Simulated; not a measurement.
# A convergence test on CdMoO4 (I4_1/a): k mesh of the density

How far can the k mesh of the density be lowered for the gap of CdMoO4 (I4_1/a)?

Program: an electronic-structure code. Level of theory: DFT, LDA, plane waves, PAW. Results are calculated unless marked as measured.

### Step 1. The starting structure

The structure is tetragonal, space group I4_1/a (No. 88). The conventional cell has a = 5.156 Å, b = 5.156 Å, c = 11.196 Å, α = 90.00°, β = 90.00°, γ = 90.00°. Nearest to Cd lie 8 O at 2.40 to 2.41 Å. Nearest to Mo lie 4 O at 1.78 Å. Nearest to O lie 1 Mo at 1.78 Å and 2 Cd at 2.40 to 2.41 Å. Farther neighbours and most contacts between anions are not listed.

Geometry: measured cell, ions relaxed with LDA. The runs that relaxed it are not among those shown. The default PAW set here is soft_2. Its files were made with PBE.

### Step 2. k mesh of the density: 2×2×2

File input.yaml:

```yaml
crystal:
  lattice:
    - [-2.578, 2.578, 5.598]
    - [2.578, -2.578, 5.598]
    - [2.578, 2.578, -5.598]
  atoms:
    - { symbol: Cd, position: [0.75, 0.25, 0.5] }
    - { symbol: Cd, position: [0.0, 0.0, 0.0] }
    - { symbol: Mo, position: [0.25, 0.75, 0.5] }
    - { symbol: Mo, position: [0.5, 0.5, 0.0] }
    - { symbol: O, position: [0.0069584136, 0.907320453, 0.5872757431] }
    - { symbol: O, position: [0.657320453, 0.57004471, 0.4003620394] }
    - { symbol: O, position: [0.32004471, 0.4196826705, 0.4127242569] }
    - { symbol: O, position: [0.1696826705, 0.2569584136, 0.5996379606] }
    - { symbol: O, position: [0.7430415864, 0.342679547, 0.9127242569] }
    - { symbol: O, position: [0.092679547, 0.67995529, 0.0996379606] }
    - { symbol: O, position: [0.42995529, 0.8303173295, 0.0872757431] }
    - { symbol: O, position: [0.5803173295, 0.9930415864, 0.9003620394] }
kpoints:
  mp_grid: { grid: [2, 2, 2] }
  band_path:
    path:
      - [0.0, 0.0, 0.0]
      - [0.0, 0.0, 0.5]
      - [0.25, 0.25, 0.25]
      - [0.0, 0.5, 0.0]
      - [0.5, 0.5, -0.5]
      - [0.30302004, 0.69697996, -0.30302004]
      - [-0.30302004, 0.30302004, 0.30302004]
      - [-0.10604008, 0.10604008, 0.5]
      - [0.0, 0.0, 0.1]
      - [0.25, 0.25, -0.25]
      - [0.15, 0.15, -0.15]
    npoints: 1
hamiltonian:
  xc: lda
scf:
  occupations: { method: fixed }
  n_extra_bands: 8
output:
  eigenvalues: true
```

Run with:

```
> dft run input.yaml --threads 3 --pin off --max-ram 92160MiB --backend cuda --events-out ev --progress --plain --runs-dir out --devices 1 --max-vram 13GiB
```

Numbers of over 12 decimals in the logs are rounded to 6 here.

What it wrote:

```text
scf.n_extra_bands = 8 over 58 filled bands (N_el = 116.0): the run solves 66 bands
GPUs: using 1 of 1 available (devices: 1).
Engine: dft, x86_64-unknown-linux-gnu
Pseudopotentials: kind: paw
Pseudopotential: Cd, paw, valence charge 20, recommended cutoff 420 eV (normal), Cd.paw
Pseudopotential: Mo, paw, valence charge 14, recommended cutoff 420 eV (normal), Mo.paw
Pseudopotential: O, paw, valence charge 6, recommended cutoff 420 eV (normal), O.paw
Functional definition: SPW92
  exchange = slater_x
  correlation = pw_c
concurrent solve slots: 2 of 3 are kept, ahead of what memory takes: no pass of the eigensolver takes more rounds on 2
device memory: the entry about to start is reckoned to put 3.8 GiB on a device that reports 35.6 GiB free (of which the cap on the GPU budget leaves the run 13.0 GiB)
GPU FFT provider: cuFFT
GPU libraries: cuBLAS 13.8.2, cuFFT 12.4.0, cuSOLVER 12.3.4
Crystal: 12 atoms, lattice volume = 148.819 Å³
Basis set: ecut = 420 eV, 2899 PW (Γ)
Bands: 66, of which v1, the nominal top of the filled ones, is band 58 counted from 1 (57 counted from 0)
Symmetry: 8 space group operations
Space group: I41/a (ITA 88), of the structure as read, at distance tolerance 5.3e-5 Å
k-points: 4 of 8
Non-local potential: Cd, projectors of the file, l = 0: 3, l = 1: 2, l = 2: 2, l = 3: 1
Non-local potential: Mo, projectors of the file, l = 0: 3, l = 1: 2, l = 2: 2, l = 3: 1
Non-local potential: O, projectors of the file, l = 0: 2, l = 1: 2, l = 2: 1
PAW form: soft (Blöchl's): semilocal exchange-correlation on the pseudo side does not see the compensation charge
PAW frozen core: Cd, regenerated for the run's functional, and the local potential with it (the file was generated under x = pbe(κ = 0.804, μ = 0.219515), c = pbe(β = 0.066725))
PAW frozen core: Mo, regenerated for the run's functional, and the local potential with it (the file was generated under x = pbe(κ = 0.804, μ = 0.219515), c = pbe(β = 0.066725))
PAW frozen core: O, regenerated for the run's functional, and the local potential with it (the file was generated under x = pbe(κ = 0.804, μ = 0.219515), c = pbe(β = 0.066725))
PAW one-centre angular grid: Cd, 590 points (default); XC on 64 Gauss nodes
PAW one-centre angular grid: Mo, 590 points (default); XC on 64 Gauss nodes
PAW one-centre angular grid: O, 110 points (default); XC on 64 Gauss nodes
Initial density: superposition of atomic densities (neutral atoms: chi_scale 0, normalization atom), corrected by the library's trained network
Initial wavefunctions: pseudopotential atomic-orbital guess
GPU buffer pool allocated for 91125 grid points (all kernels)
GPU transforms: local potential and band sums: pruned to the plane-wave sphere, on 45×45×45
Functional: x = slater, c = lda
SCF iter   1: F=—  HF=-30364.173030 eV  |F-HF|=—  |Δ(HF+E_count)|=         —  Δρ=1.84e-2  dr2=4.23e-1  ethr=1.77e-3  ⟨swp⟩=5.0  Hψ=976  notcnv=0  defer=21
preconditioner: auto → Resta (q_TF=auto, 2.617 Å⁻¹)  ε∞=8.3  [insulator: Δε(μ)=2.191 eV  Ē_g=10.353 eV  n_scr=36 (ndim 8)  ℏωp=27.9 eV  f_vac=0.048  ε∞_Penn≈8.3]
SCF iter   2: F=—  HF=-30364.077575 eV  |F-HF|=—  |Δ(HF+E_count)|=   9.55e-2  Δρ=6.72e-3  dr2=7.90e-2  ethr=3.64e-4  ⟨swp⟩=2.0  Hψ=435  notcnv=0  defer=24
SCF iter   3: F=—  HF=-30364.064198 eV  |F-HF|=—  |Δ(HF+E_count)|=   1.34e-2  Δρ=3.16e-3  dr2=1.36e-2  ethr=6.81e-5  ⟨swp⟩=2.0  Hψ=382  notcnv=0  defer=24
SCF iter   4: F=—  HF=-30364.061083 eV  |F-HF|=—  |Δ(HF+E_count)|=   3.11e-3  Δρ=1.19e-3  dr2=2.10e-3  ethr=1.17e-5  ⟨swp⟩=2.0  Hψ=361  notcnv=0  defer=24
SCF iter   5: F=—  HF=-30364.060849 eV  |F-HF|=—  |Δ(HF+E_count)|=   2.34e-4  Δρ=2.15e-4  dr2=8.34e-5  ethr=1.81e-6  ⟨swp⟩=2.0  Hψ=378  notcnv=0  defer=21
SCF iter   6: F=—  HF=-30364.061075 eV  |F-HF|=—  |Δ(HF+E_count)|=   2.26e-4  Δρ=6.29e-5  dr2=5.50e-6  ethr=7.19e-8  ⟨swp⟩=2.0  Hψ=342  notcnv=0  defer=14
SCF iter   7: F=—  HF=-30364.061077 eV  |F-HF|=—  |Δ(HF+E_count)|=   2.06e-6  Δρ=1.27e-5  dr2=2.95e-7  ethr=4.75e-9  ⟨swp⟩=2.2  Hψ=456  notcnv=0  defer=14
SCF iter   8: F=-30364.061077 eV  HF=-30364.061077 eV  |F-HF|=1.94e-9  |Δ(HF+E_count)|=   4.98e-8  Δρ=2.95e-6  dr2=1.50e-8  ethr=8.62e-11  ⟨swp⟩=8.8  Hψ=737  notcnv=0
SCF 1 converged in 8 iterations: F = -30364.061077 eV  dr2 = 1.50e-8
[...]
device memory: the entry about to start is reckoned to put 3.8 GiB on a device that reports 36.0 GiB free (of which the cap on the GPU budget leaves the run 13.0 GiB)
NSCF: frozen V_eff on 11 k-points
SCF converged after 8 iterations
Free energy (F): -30364.061077 eV
Harris-Foulkes:  -30364.061077 eV  (|F-HF|=1.94e-9)
Internal energy: -30364.061077 eV  (E = F + TS)
E sigma→0 (E₀):  -30364.061077 eV
Fermi energy:    8.505493 eV
--- Per-component energies (eV) ---
  E_band       = -1298.521550
  E_kinetic    = 3271.459302
  E_local      = -11397.943649  (includes V_loc(G=0)·N_el)
  E_nonlocal   = 778.289149
  E_hartree    = 4679.360569
  E_xc         = -1286.064042
  E_vxc        = -1633.067213  (∫ρ·V_xc dr)
  E_paw        = -15252.219890  (= ΣΔE_a)
  E_vpaw       = -1675.997677  (= ΣTr[D̂ρ^β])
  E_aug_tail   = 0.020001  (compensation charges beyond the density's cutoff)
  E_ewald      = -11160.216658
  E_core_change = 3.254142  (= ΣΔE_core)
  E_smearing   = -0.000000  (= −TS)
  E_closure    = -0.000000  (closes the sum)
  Σ components = -30364.061077   (vs F -30364.061077, Δ=0.00e0)
--- Band table (eV) ---
  k-point 0: bands = [... 54 lower, 7.9373, 8.2672, 8.5055, 8.5055, 10.8522, 12.1231, 12.3898, 12.5467, ... 4 higher]
  k-point 1: bands = [... 54 lower, 7.9378, 7.9378, 7.9807, 7.9807, 12.3386, 12.3386, 12.5184, 12.5184, ... 4 higher]
  k-point 2: bands = [... 54 lower, 7.8639, 7.9753, 8.1395, 8.3165, 11.8830, 12.0558, 12.2260, 12.3539, ... 4 higher]
  k-point 3: bands = [... 54 lower, 8.2750, 8.2750, 8.4013, 8.4013, 11.0655, 11.0655, 12.5036, 12.5036, ... 4 higher]
```

The job ended after 9.8 s (1 × NVIDIA H100 80GB HBM3 (shared by 6 runs) with 3 threads of AMD EPYC 7R13 (Zen 3), shared host; peak memory 0.91 GiB; 4.3 s of CPU time).

This step gave:

- gap: 2.289 eV
- valence top at: k = (0.000, 0.000, 0.100)
- conduction bottom at: k = (0.250, 0.250, -0.250)
- least direct gap: 2.340 eV

The gap is indirect, with the least direct gap 0.05 eV higher.

### Step 3. k mesh of the density: 4×4×4

Changes to input.yaml since step 2:

```diff
@@ -19,3 +19,3 @@
 kpoints:
-  mp_grid: { grid: [2, 2, 2] }
+  mp_grid: { grid: [4, 4, 4] }
   band_path:
```

What it wrote:

```text
[...]
GPUs: using 1 of 1 available (devices: 1).
[...]
GPU FFT provider: cuFFT
GPU libraries: cuBLAS 13.8.2, cuFFT 12.4.0, cuSOLVER 12.3.4
Crystal: 12 atoms, lattice volume = 148.819 Å³
Basis set: ecut = 420 eV, 2899 PW (Γ)
Bands: 66, of which v1, the nominal top of the filled ones, is band 58 counted from 1 (57 counted from 0)
[... 1 set-up line as in the run before ...]
[...]
k-points: 14 of 64
[...]
--- Band table (eV; the first three rows and the last of 14) ---
  k-point 0: bands = [... 54 lower, 7.9366, 8.2675, 8.5058, 8.5058, 10.8534, 12.1239, 12.3906, 12.5476, ... 4 higher]
  k-point 1: bands = [... 54 lower, 7.9423, 8.0444, 8.0550, 8.4473, 11.5704, 12.3085, 12.4132, 12.4962, ... 4 higher]
  k-point 2: bands = [... 54 lower, 7.9381, 7.9381, 7.9802, 7.9802, 12.3394, 12.3394, 12.5192, 12.5192, ... 4 higher]
  k-point 13: bands = [... 54 lower, 8.2746, 8.2746, 8.4010, 8.4010, 11.0668, 11.0668, 12.5044, 12.5044, ... 4 higher]
[key lines of the parts left out:]
SCF converged after 8 iterations
Free energy (F): -30364.062312 eV
Fermi energy:    8.505781 eV
```

It took 7.2 s on 1 × NVIDIA H100 80GB HBM3 (shared by 6 runs) with 3 threads; peak memory 0.91 GiB.

Numbers from this step:

```
gap                  : 2.290 eV
valence top at       : k = (0.000, 0.000, 0.100)
conduction bottom at : k = (0.250, 0.250, -0.250)
least direct gap     : 2.341 eV
```

The gap is 2.290 eV, +0.001 eV from the run before at this level.

### Step 4. k mesh of the density: 6×6×6 (the default)

input.yaml, the sections that differ from step 3:

```yaml
kpoints:
  mp_grid: { grid: [6, 6, 6] }
  band_path:
    path:
      - [[0.0, 0.0, 0.0], [0.0, 0.0, 0.5], [0.25, 0.25, 0.25], [0.0, 0.5, 0.0], [0.0, 0.0, 0.0], [0.5, 0.5, -0.5], [0.30302004, 0.69697996, -0.30302004]]
      - [[-0.30302004, 0.30302004, 0.30302004], [0.0, 0.0, 0.0]]
      - [[0.0, 0.0, 0.5], [-0.10604008, 0.10604008, 0.5]]
      - [[0.5, 0.5, -0.10604008], [0.5, 0.5, -0.5]]
    npoints: 10
scf:
  occupations: { method: fermi_dirac, width: 0.02 }
  n_extra_bands: 8
output:
  eigenvalues: true
  write_density: true
  write_potential: true
  elf: true
  volumetric_format: npy
# crystal, hamiltonian: as in step 3
```

What it wrote:

```text
[...]
GPUs: using 1 of 1 available (devices: 1).
[...]
GPU FFT provider: cuFFT
GPU libraries: cuBLAS 13.8.2, cuFFT 12.4.0, cuSOLVER 12.3.4
Crystal: 12 atoms, lattice volume = 148.819 Å³
Basis set: ecut = 420 eV, 2899 PW (Γ)
Bands: 66, of which v1, the nominal top of the filled ones, is band 58 counted from 1 (57 counted from 0)
[... 1 set-up line as in the run before ...]
[...]
k-points: 36 of 216
[...]
--- Band table (eV; the first three rows and the last of 36) ---
  k-point 0: bands = [... 54 lower, 7.9366, 8.2674, 8.5057, 8.5057, 10.8534, 12.1239, 12.3906, 12.5476, ... 4 higher]
  k-point 1: bands = [... 54 lower, 8.0446, 8.1360, 8.2344, 8.5081, 11.2260, 12.2104, 12.3778, 12.5068, ... 4 higher]
  k-point 2: bands = [... 54 lower, 7.8334, 7.9965, 8.0182, 8.3103, 11.9045, 12.3953, 12.4109, 12.6000, ... 4 higher]
  k-point 35: bands = [... 54 lower, 8.2746, 8.2746, 8.4010, 8.4010, 11.0668, 11.0668, 12.5044, 12.5044, ... 4 higher]
[key lines of the parts left out:]
SCF converged after 8 iterations
Free energy (F): -30364.061480 eV
Fermi energy:    9.676785 eV
```

The job ended after 9.7 s (1 × NVIDIA H100 80GB HBM3 (shared by 6 runs) with 3 threads; peak memory 1 GiB).

Numbers from this step:

```yaml
gap: 2.290 eV
valence_top_at: k = (0.000, 0.000, 0.100)
conduction_bottom_at: k = (0.250, 0.250, -0.250)
least_direct_gap: 2.341 eV
```

The gap is 2.290 eV, as in the run before at this level.

### Step 5. k mesh of the density: 10×10×10

input.yaml, the sections that differ from step 4:

```yaml
kpoints:
  mp_grid: { grid: [10, 10, 10] }
  band_path:
    path:
      - [0.0, 0.0, 0.0]
      - [0.0, 0.0, 0.5]
      - [0.25, 0.25, 0.25]
      - [0.0, 0.5, 0.0]
      - [0.5, 0.5, -0.5]
      - [0.30302004, 0.69697996, -0.30302004]
      - [-0.30302004, 0.30302004, 0.30302004]
      - [-0.10604008, 0.10604008, 0.5]
      - [0.0, 0.0, 0.1]
      - [0.25, 0.25, -0.25]
      - [0.15, 0.15, -0.15]
    npoints: 1
scf:
  occupations: { method: fixed }
  n_extra_bands: 8
# crystal, hamiltonian, output: as in step 4
```

What it wrote:

```text
[...]
GPUs: using 1 of 1 available (devices: 1).
[...]
GPU FFT provider: cuFFT
GPU libraries: cuBLAS 13.8.2, cuFFT 12.4.0, cuSOLVER 12.3.4
Crystal: 12 atoms, lattice volume = 148.819 Å³
Basis set: ecut = 420 eV, 2899 PW (Γ)
Bands: 66, of which v1, the nominal top of the filled ones, is band 58 counted from 1 (57 counted from 0)
[... 1 set-up line as in the run before ...]
[...]
k-points: 144 of 1000
[...]
--- Band table (eV; the first three rows and the last of 144) ---
  k-point 0: bands = [... 54 lower, 7.9366, 8.2675, 8.5058, 8.5058, 10.8534, 12.1239, 12.3906, 12.5476, ... 4 higher]
  k-point 1: bands = [... 54 lower, 7.9972, 8.2252, 8.3969, 8.5135, 10.9999, 12.1552, 12.3801, 12.5356, ... 4 higher]
  k-point 2: bands = [... 54 lower, 8.0559, 8.0614, 8.1512, 8.4924, 11.3601, 12.2468, 12.3908, 12.4893, ... 4 higher]
  k-point 143: bands = [... 54 lower, 8.2746, 8.2746, 8.4010, 8.4010, 11.0668, 11.0668, 12.5044, 12.5044, ... 4 higher]
[key lines of the parts left out:]
SCF converged after 8 iterations
Free energy (F): -30364.061739 eV
Fermi energy:    8.513476 eV
```

Elapsed: 26 s, on 1 × NVIDIA H100 80GB HBM3 (shared by 6 runs) with 3 threads; peak memory 1.4 GiB; 20 s of CPU time.

This step gave:

```yaml
gap: 2.290 eV
valence_top_at: k = (0.000, 0.000, 0.100)
conduction_bottom_at: k = (0.250, 0.250, -0.250)
least_direct_gap: 2.341 eV
```

The gap is 2.290 eV, as in the run before at this level.

### Step 6. The series

Differences are against the last row; a negative gap means that bands overlap, and a run with a band path holds that path's time. Times are wall times on 1 × NVIDIA H100 80GB HBM3 (shared by 6 runs) with 3 threads of AMD EPYC 7R13 (Zen 3), shared host, good to a factor of about two.

| k mesh of the density | gap (eV) | direct gap (eV) | gap error (eV) | energy error (meV/atom) | irreducible k | time |
| --- | --- | --- | --- | --- | --- | --- |
| 2×2×2 | 2.289 | 2.340 | −0.001 | +0.1 | 4 | 9.8 s |
| 4×4×4 | 2.290 | 2.341 | +0.000 | +0.0 | 14 | 7.2 s |
| 6×6×6 | 2.290 | 2.341 | +0.000 | +0.0 | 36 | 9.7 s |
| 10×10×10 | 2.290 | 2.341 | +0.000 | +0.0 | 144 | 26 s |

### Step 7. Outcome

```
2×2×2    : 2.289 eV
4×4×4    : 2.290 eV
6×6×6    : 2.290 eV
10×10×10 : 2.290 eV
```

What this shows: The gap holds to 0.02 eV from 2×2×2 on, the cheapest setting tried. At 2×2×2 the gap is off by −0.001 eV and the energy by +0 meV/atom. The gap is read over the mesh and added points near the edges, so meshes differ mainly through the density and, for a hybrid, the exchange operator.

[Paths, hosts, dates, memory and timing lines, banners, echoed tables and standing remarks are left out of the program output.]

[Logs are printed without paths, hosts, clocks, repeated set-up lines and the standing remarks that a program may print on its own settings, such as how far it seeks lower states.]

[Runs of the session that timed out or met a known fault of the program may be left out.]

[Cells called generated may have been cut or substituted from an entry of the Crystallography Open Database or the Materials Project.]

[Hosts, paths, dates, database ids (printed as entryN), source tags and the programs' standing remarks are cut or masked in the printed files.]
